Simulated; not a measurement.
**Cu (Fm-3m): ballistic conductance**

Is Cu (Fm-3m) a good ballistic conductor?

Calculated with an electronic-structure code; plane-wave DFT, PBEsol, PAW files; ballistic transport by layer matching (Landauer), zero bias.

## Step 1: The starting structure

Symmetry: Fm-3m, No. 225, cubic system. Conventional cell: a = 3.615 Å, b = 3.615 Å, c = 3.615 Å, α = 90.00°, β = 90.00°, γ = 90.00°. Nearest to Cu lie 12 Cu at 2.56 Å.

Structure file:

```cif
data_structure
_symmetry_space_group_name_H-M 'P 1'
_symmetry_Int_Tables_number 1
_cell_length_a 2.5562
_cell_length_b 2.5562
_cell_length_c 2.5562
_cell_angle_alpha 60.000
_cell_angle_beta 60.000
_cell_angle_gamma 60.000
_cell_volume 11.81
loop_
_atom_site_label
_atom_site_type_symbol
_atom_site_fract_x
_atom_site_fract_y
_atom_site_fract_z
_atom_site_occupancy
Cu1 Cu 0.00000 0.00000 0.00000 1
```

## Step 2: The bulk crystal

A single point of the primitive cell comes first: the pressure and the density of states show where the cell and the Fermi level stand, and the states by energy give velocity sums over the whole Fermi surface.

input.yaml

```yaml
crystal:
  lattice:
    - [0.0, 1.8075, 1.8075]
    - [1.8075, 0.0, 1.8075]
    - [1.8075, 1.8075, 0.0]
  atoms:
    - { symbol: Cu, position: [0.0, 0.0, 0.0] }
hamiltonian:
  xc: pbesol
scf:
  occupations: { method: methfessel_paxton, width: 0.05 }
kpoints:
  mp_grid: { grid: [19, 19, 19] }
output:
  states_by_energy: { minimum_broadening: 0.025 }
  dos: { projected: false, e_range: [-8, 6], de: 0.05 }
  forces: true
  stress: true
  write_potential: true
  write_density: true
  volumetric_format: npy
  elf: true
```

Command:

```sh
$ dft run input.yaml --threads 2 --pin off --max-ram 4096MiB --backend cpu --events-out ev --progress --plain --runs-dir out
```

Numbers of over 12 decimals in the logs are rounded to 6 here.

The log of the run:

```text
Engine: dft, x86_64-unknown-linux-gnu
Pseudopotentials: kind: paw
Pseudopotential: Cu, paw, valence charge 19, recommended cutoff 420 eV (normal), Cu.paw
Functional definition: PBEsol
  exchange = pbesol_x
  correlation = pbesol_c
Crystal: 1 atoms, lattice volume = 11.810 Å³
Basis set: ecut = 420 eV, 259 PW (Γ), exchange–correlation on 36×36×36 points (8 copies of the dense FFT grid, shifted against one another)
Bands: 14, of which v1, the nominal top of the filled ones, is band 10 counted from 1 (9 counted from 0)
Symmetry: 48 space group operations
Space group: Fm-3m (ITA 225), of the structure as read, at distance tolerance 2.3e-5 Å
k-points: 220 of 6859
Non-local potential: Cu, projectors of the file, l = 0: 3, l = 1: 2, l = 2: 3, l = 3: 1
PAW form: soft (Blöchl's): semilocal exchange-correlation on the pseudo side does not see the compensation charge
PAW frozen core: Cu, regenerated for the run's functional, and the local potential with it (the file was generated under x = pbe(κ = 0.804, μ = 0.219515), c = pbe(β = 0.066725))
PAW one-centre angular grid: Cu, 590 points (default); XC on 64 Gauss nodes
Initial density: superposition of atomic densities (neutral atoms: chi_scale 0, normalization atom), corrected by the library's trained network
Initial wavefunctions: pseudopotential atomic-orbital guess
Functional: x = pbesol(κ = 0.804, μ = 0.123457), c = pbesol(β = 0.046)
SCF iter   1: F=—  HF=-6588.767300 eV  |F-HF|=—  |Δ(HF+E_count)|=         —  Δρ=2.17e-2  dr2=2.92e-2  ethr=1.77e-3  ⟨swp⟩=5.7  Hψ=15568  notcnv=0
preconditioner: auto → none  [insulator: Δε(μ)=0.056 eV  Ē_g=16.921 eV  σ=0.050 eV  W_gap=0.75  n_scr=0 (ndim 8)  ℏωp=35.8 eV  f_vac=0.000  D(μ)=0.50/eV (n_scr^D=0)  ε∞_Penn≈5.5]
SCF iter   2: F=—  HF=-6588.760584 eV  |F-HF|=—  |Δ(HF+E_count)|=   6.72e-3  S|Δr|=    0.00e0  Δρ=8.80e-4  dr2=2.83e-5  ethr=1.54e-4  ⟨swp⟩=2.7  Hψ=6540  notcnv=0  defer=86
SCF iter   3: F=—  HF=-6588.760574 eV  |F-HF|=—  |Δ(HF+E_count)|=   1.01e-5  S|Δr|=    0.00e0  Δρ=9.99e-4  dr2=5.19e-5  ethr=1.49e-7  ⟨swp⟩=2.0  Hψ=5154  notcnv=0  defer=86
SCF iter   4: F=—  HF=-6588.760599 eV  |F-HF|=—  |Δ(HF+E_count)|=   2.49e-5  S|Δr|=    0.00e0  Δρ=8.97e-5  dr2=4.08e-7  ethr=1.49e-7  ⟨swp⟩=1.0  Hψ=3003  notcnv=0  defer=86
SCF iter   5: F=-6588.760599 eV  HF=-6588.760599 eV  |F-HF|=1.51e-10  |Δ(HF+E_count)|=   1.05e-7  S|Δr|=    0.00e0  Δρ=3.93e-6  dr2=9.13e-10  ethr=5.26e-10  ⟨swp⟩=9.2  Hψ=19860  notcnv=0
SCF 1 converged in 5 iterations: F = -6588.760599 eV  dr2 = 9.13e-10
  greatest PAW one-centre occupation: 1.000 electrons in one spin orbital (limit 2), on the Cu atom at site 0 (counted from 0), in its partial waves of l = 0
NSCF: frozen V_eff on 8 k-points
SCF converged after 5 iterations
Stability not checked: this state was not tested for a lower state beside it, because cold or Methfessel-Paxton smearing, or corrected tetrahedra, fill the levels in a way that the test cannot read (fill_not_monotonic; see scf.lower_state_search)
Free energy (F): -6588.760599 eV
Harris-Foulkes:  -6588.760599 eV  (|F-HF|=1.51e-10)
Internal energy: -6588.760524 eV  (E = F + TS)
E sigma→0 (E₀):  -6588.760580 eV
Entropy (-TS):   -0.000074 eV (-0.074 meV/atom)
Fermi energy:    16.645868 eV
--- Per-component energies (eV) ---
  E_band       = -361.363552
  E_kinetic    = 300.021410
  E_local      = -4049.272767  (includes V_loc(G=0)·N_el)
  E_nonlocal   = 391.443049
  E_hartree    = 1780.539808
  E_xc         = -88.987386
  E_vxc        = -115.337411  (∫ρ·V_xc dr)
  E_paw        = -1626.257413  (= ΣΔE_a)
  E_vpaw       = -449.300177  (= ΣTr[D̂ρ^β])
  E_aug_tail   = 0.000269  (compensation charges beyond the density's cutoff)
  E_ewald      = -3296.453696
  E_core_change = 0.206202  (= ΣΔE_core)
  E_smearing   = -0.000074  (= −TS)
  E_closure    = 0.000000  (closes the sum)
  Σ components = -6588.760599   (vs F -6588.760599, Δ=0.00e0)
--- Forces (eV/Å), atoms counted from 1 ---
  atom   1  Cu     0.00000000     0.00000000    -0.00000000
  max |Σ_I F_I| component: 4.31e-32 eV/Å
--- Stress (GPa, compression-positive) ---
       -6.639662       0.000000       0.000000
        0.000000      -6.639662      -0.000000
        0.000000      -0.000000      -6.639662
  P = ⅓ Tr σ = -6.6397 GPa (-66.397 kbar)
--- Band table (eV; the first three rows and the last of 220) ---
  k-point 0: bands = [... 6 lower, 13.5717, 13.5717, 14.4148, 14.4148, 39.1690, 41.6561, 41.6561, 41.6561]
  k-point 1: bands = [... 6 lower, 13.5913, 13.5913, 14.4069, 14.4069, 38.5776, 40.3999, 41.3217, 41.3217]
  k-point 2: bands = [... 6 lower, 13.6431, 13.6431, 14.3900, 14.3900, 36.3165, 39.8421, 40.6917, 40.6917]
  k-point 219: bands = [... 6 lower, 13.1481, 14.3753, 15.1177, 22.4114, 22.6144, 24.9082, 25.8383, 43.4400]
```

It took 1.7 min on 2 threads of Intel Xeon 6975P-C (Granite Rapids), shared host; peak memory 1.1 GiB.

Reading the cycles: dr2 is the Hartree energy of the density residual (eV), the measure of convergence; HF is the Harris–Foulkes estimate of the energy, which meets the free energy F at convergence.

This step gave:

| Quantity | Value |
| --- | --- |
| free energy | -6588.7606 eV |
| Fermi energy | 16.65 eV |
| pressure | -6.640 GPa |

The density of states has structure finer than the step of the table below, so its rows give means over 0.5 eV, whole bins alone (the curve runs from -8 to 6 eV). Peaks (eV: height): -4.15: 2.49, -2.90: 4.84, -2.30: 3.86, -1.70: 6.71.

Cut short of the highest computed levels, where the bands run out. The density of states by energy, zero at the Fermi level; means over each step:

energy (eV), density of states (states/eV a cell) and a bar:
```
     -7.5       0.12 
     -7.0       0.15 
     -6.5       0.18 #
     -6.0       0.24 #
     -5.5       0.37 ##
     -5.0       0.90 ######
     -4.5       1.53 ############
     -4.0       2.18 #################
     -3.5       2.63 #####################
     -3.0       3.79 ##############################
     -2.5       3.07 ########################
     -2.0       3.42 ###########################
     -1.5       2.33 ##################
     -1.0       0.38 ##
     -0.5       0.33 ##
      0.0       0.31 ##
      0.5       0.29 #
      1.0       0.27 #
      1.5       0.26 #
      2.0       0.24 #
      2.5       0.21 #
      3.0       0.18 
      3.5       0.16 
      4.0       0.26 #
      4.5       0.27 #
      5.0       0.26 #
      5.5       0.29 #
```

Valence density in the ac plane of the conventional cell at fractional y = 0.000, with atoms of Cu within 0.2 Å of it. It is the smooth field of the valence electrons, not physical close to the nuclei.

Values in e/Å³, 13 rows by 14 columns, each cell a mean:
```
38 20  4  1  0  0  0  0  0  0  0  1  8 27
10  6  2  1  0  0  0  0  0  0  0  1  3  7
 1  1  1  0  0  0  0  0  0  0  0  0  1  1
 0  0  0  0  0  1  1  2  1  1  0  0  0  0
 0  0  0  0  1  3  8 12  7  2  1  0  0  0
 0  0  0  0  2  9 29 42 22  4  1  0  0  0
 0  0  0  0  2 12 38 56 28  5  1  0  0  0
 0  0  0  0  1  5 15 21 11  3  1  0  0  0
 0  0  0  0  0  1  3  4  2  1  0  0  0  0
 1  1  0  0  0  0  1  1  0  0  0  0  0  1
 4  3  1  0  0  0  0  0  0  0  0  1  2  3
25 13  3  1  0  0  0  0  0  0  0  1  6 17
57 29  6  1  0  0  0  0  0  0  0  2 12 39
```
Columns run along a (3.6 Å), rows up along c (3.6 Å), edges of the conventional cell, whose origin can differ from the input's. Atoms in or near the plane, at fractional coordinates: Cu at (0.00, 0.00), Cu at (0.50, 0.50).

ELF in the ac plane of the conventional cell at fractional y = 0.000, with atoms of Cu within 0.2 Å of it. It is the smooth field of the valence electrons, not physical close to the nuclei.

Ten even steps from '_' (0.17) to '@' (0.85), each cell a mean:
```
##++..______..__________::**
::..______________________::
____________________________
____________________________
____________::--::__________
..________::**%%++..________
..________--%%@@**..______..
__________..==++--__________
____________....____________
____________________________
..________________________..
**--..__________________..==
@@**..________..________--%%
```
Columns run along a (3.6 Å), rows up along c (3.6 Å), edges of the conventional cell, whose origin can differ from the input's. Atoms in or near the plane, at fractional coordinates: Cu at (0.00, 0.00), Cu at (0.50, 0.50).

Electrostatic potential energy in the ac plane of the conventional cell at fractional y = 0.000, with atoms of Cu within 0.2 Å of it. With pseudopotentials it is smooth inside the atoms' cores, unlike the true potential.

Ten even steps from '0' (-39 eV) to '9' (20 eV), each cell a mean:
```
00269999998510
12589999999742
56899998999876
99998755689999
99997311258999
99985100026999
99985100026999
99986200147999
99998533468999
78899887899987
24689999999853
01379999998620
00269999998510
```
Columns run along a (3.6 Å; values clipped at the 3rd and 97th percentile), rows up along c (3.6 Å), edges of the conventional cell, whose origin can differ from the input's. Atoms in or near the plane, at fractional coordinates: Cu at (0.00, 0.00), Cu at (0.50, 0.50).

The pressure of -6.6 GPa shows that this functional would shrink the cell, by an amount that the stiffness sets; the lattice is kept as given.

## Step 3: Current along the normal of (100)

The cell is set up so that its first two vectors span the (100) plane. A perfect crystal passes every channel, so the count of right-moving states at the Fermi level is the result. The mesh across the current, 32×32, is finer than the density's, because channels open and close sharply across the zone. Energies from -0.27 to 0.27 eV in steps of 0.036 eV cover the slope of the Fermi function at 300 K, so the program can form a conductance.

System of this step: Cu. Symmetry: Fm-3m, No. 225, cubic system. Conventional cell: a = 3.615 Å, b = 3.615 Å, c = 3.615 Å, α = 90.00°, β = 90.00°, γ = 90.00°. Cu has 12 Cu at 2.56 Å nearest. built on the (1 0 0) plane.

input.yaml

```yaml
crystal:
  lattice:
    - [2.556191014, 0.0, 0.0]
    - [0.0, 2.556191014, 0.0]
    - [0.0, 0.0, 3.615]
  atoms:
    - { symbol: Cu, position: [0.0, 0.0, 0.0] }
    - { symbol: Cu, position: [0.5, 0.5, 0.5] }
hamiltonian:
  xc: pbesol
scf:
  occupations: { method: methfessel_paxton, width: 0.05 }
kpoints:
  mp_grid: { grid: [15, 15, 11] }
output:
  transmission:
    leads: [[0, 0]]
    kmesh: [32, 32]
    e_range: [-0.27, 0.27]
    de: 0.036
```

The log of the run:

```text
[...]
Crystal: 2 atoms, lattice volume = 23.621 Å³
Basis set: ecut = 420 eV, 481 PW (Γ)
Bands: 23, of which v1, the nominal top of the filled ones, is band 19 counted from 1 (18 counted from 0)
Symmetry: 32 space group operations
[...]
k-points: 216 of 2475
[...]
SCF iter   1: F=—  HF=-13177.537027 eV  |F-HF|=—  |Δ(HF+E_count)|=         —  Δρ=2.14e-2  dr2=5.69e-2  ethr=1.77e-3  ⟨swp⟩=5.7  Hψ=18516  notcnv=0
[...]
SCF iter   6: F=-13177.524031 eV  HF=-13177.524031 eV  |F-HF|=3.27e-11  |Δ(HF+E_count)|=   1.37e-8  S|Δr|=    0.00e0  Δρ=5.48e-7  dr2=2.51e-11  ethr=1.21e-11  ⟨swp⟩=1.0  Hψ=14915  notcnv=0
SCF 1 converged in 6 iterations: F = -13177.524031 eV  dr2 = 2.51e-11
[...]
transmission: 80 of 765 steps passed
transmission: 155 of 765 steps passed
[...]
transmission: 765 of 765 steps passed
SCF converged after 6 iterations
[...]
Free energy (F): -13177.524031 eV
[...]
Internal energy: -13177.524151 eV  (E = F + TS)
E sigma→0 (E₀):  -13177.524061 eV
Entropy (-TS):   0.000121 eV (0.060 meV/atom)
Fermi energy:    16.687464 eV
[...]
--- Band table (eV; the first three rows and the last of 216) ---
  k-point 0: bands = [... 15 lower, 14.4167, 14.9763, 15.1344, 15.1344, 17.9913, 23.6678, 29.5596, 29.5596]
  k-point 1: bands = [... 15 lower, 14.4273, 14.9647, 15.0923, 15.0923, 17.3971, 24.4613, 29.7074, 29.7074]
  k-point 2: bands = [... 15 lower, 14.4598, 14.9309, 14.9727, 14.9727, 16.1994, 26.2766, 30.1426, 30.1426]
  k-point 215: bands = [... 15 lower, 14.3922, 15.1095, 15.1099, 21.4923, 22.1799, 22.6372, 23.4517, 24.8265]
--- Transmission ---
  basis      : 61 plane waves across, 5 finite elements along
  points     : 153, standing for a mesh of 32 x 32
  filling    : by the input's occupations and mesh, since the crystals that have channels conduct as metals do. If one of these is a semiconductor, that mesh has misplaced its level
  energies   : 16 from -0.270000 to 0.270000 eV about the Fermi level, 0.036000 eV apart; the leads are filled to 0.000000 eV, and channels, transmission and decay are at 0.018000 eV
  crystal 0  : Cu2, at the sites [0, 0], period 3.6150 Å: whole cells are its period
    offset         : up to 0.0000 Å between an atom of the period and one for which it stands
    filled         : 93.1 meV over the level at which it is neutral
    channels       : 9.384766e-1 a spin
    conductance    : 1.1072e15 S/m² at 300 K; may be off by some 0.0 % by where its bands' edges are placed, 2.6 % from the k-mesh, 1.6 % from the distance to neutral
    slowest decay  : 0.1178 /Å at (0.4688, 0.3750)
```

It took 23 s on 2 threads; peak memory 0.39 GiB; 45 s of CPU time.

Numbers from this step:

```
free energy                                : -13177.5240 eV
Fermi energy                               : 16.69 eV
cell area                                  : 6.534 Å²
ballistic conductance of the lead          : 1.11e15 S/m²
estimated errors of the lead's conductance : 0, 2.6, 1.6 % (band edges, k-mesh, distance from neutral)
lead conductance per cell                  : 0.9337 G₀
```

Per spin. Table of open channels, zone mean, lead by energy, zero at the Fermi level:

| energy (eV) | open channels, zone mean, lead |
| --- | --- |
| -0.270 | 0.892 |
| -0.234 | 0.892 |
| -0.198 | 0.907 |
| -0.162 | 0.907 |
| -0.126 | 0.907 |
| -0.090 | 0.923 |
| -0.054 | 0.923 |
| -0.018 | 0.938 |
| 0.018 | 0.938 |
| 0.054 | 0.938 |
| 0.090 | 0.927 |
| 0.126 | 0.919 |
| 0.162 | 0.919 |
| 0.198 | 0.935 |
| 0.234 | 0.919 |
| 0.270 | 0.935 |

Open channels over k1 and k2. At -0.0180 eV from the Fermi level (the log's summary may quote the solved energy on the other side of it).

Values, 12 rows by 16 columns, each cell a mean:
```
0.00 0.44 0.81 1.00 1.00 1.00 1.00 1.00 1.00 1.00 1.00 1.00 1.00 1.00 0.62 0.12
0.25 1.00 1.00 1.00 1.00 1.00 1.00 1.00 1.00 1.00 1.00 1.00 1.00 1.00 1.00 0.75
0.50 1.00 1.00 1.00 1.00 1.00 1.00 1.00 1.00 1.00 1.00 1.00 1.00 1.00 1.00 1.00
1.50 1.00 1.00 1.00 1.00 1.00 1.00 1.00 1.00 1.00 1.00 1.00 1.00 1.00 1.00 1.00
1.00 1.00 1.00 1.00 1.00 1.00 1.00 1.00 1.00 1.00 1.00 1.00 1.00 1.00 1.00 1.00
0.50 1.00 1.00 1.00 1.00 1.00 1.00 1.00 1.00 1.00 1.00 1.00 1.00 1.00 1.00 1.00
0.50 1.00 1.00 1.00 1.00 1.00 1.00 1.00 1.00 1.00 1.00 1.00 1.00 1.00 1.00 1.00
1.38 1.00 1.00 1.00 1.00 1.00 1.00 1.00 1.00 1.00 1.00 1.00 1.00 1.00 1.00 1.00
1.12 1.00 1.00 1.00 1.00 1.00 1.00 1.00 1.00 1.00 1.00 1.00 1.00 1.00 1.00 1.00
0.50 1.00 1.00 1.00 1.00 1.00 1.00 1.00 1.00 1.00 1.00 1.00 1.00 1.00 1.00 1.00
0.06 0.94 1.00 1.00 1.00 1.00 1.00 1.00 1.00 1.00 1.00 1.00 1.00 1.00 1.00 0.50
0.00 0.12 0.44 0.62 1.00 1.38 1.00 0.62 0.62 0.62 1.38 1.38 0.62 0.62 0.25 0.00
```
Columns: k1 (b1) from -0.5 to 0.469; rows upwards: k2 (b2) from -0.5 to 0.469.

K parallel (0, 0); listed up to 1.5 Å⁻¹. Table of Im kz of the slowest decaying states by energy, zero at the Fermi level:

```csv
energy (eV),decay 1 (Å⁻¹),decay 2 (Å⁻¹),decay 3 (Å⁻¹),decay 4 (Å⁻¹)
-0.270,0.720,1.17,1.20,1.35
-0.234,0.727,1.18,1.21,1.36
-0.198,0.733,1.19,1.21,1.37
-0.162,0.740,1.20,1.22,1.38
-0.126,0.746,1.21,1.22,1.39
-0.090,0.752,1.22,1.22,1.40
-0.054,0.758,1.23,1.23,1.41
-0.018,0.764,1.23,1.24,1.42
0.018,0.769,1.24,1.25,1.43
0.054,0.775,1.24,1.27,1.44
0.090,0.780,1.25,1.28,1.44
0.126,0.785,1.25,1.29,1.45
0.162,0.790,1.26,1.30,1.46
0.198,0.795,1.26,1.31,1.47
0.234,0.800,1.27,1.33,1.48
0.270,0.805,1.27,1.34,1.49
```

The program's largest error estimate for it is 2.6 %, from the k-mesh.

By hand: G/A = G0 N/A = 7.748×10⁻⁵ S × 0.9337 / 6.534×10⁻²⁰ m² = 1.11×10¹⁵ S/m², with N the thermal mean of the channels per spin.

[end of part 1 of 3]

[Logs are printed without paths, hosts, clocks, repeated set-up lines and the standing remarks that a program may print on its own settings, such as how far it seeks lower states.]

[Hosts, paths, dates, database ids (printed as entryN), source tags and the programs' standing remarks are cut or masked in the printed files.]
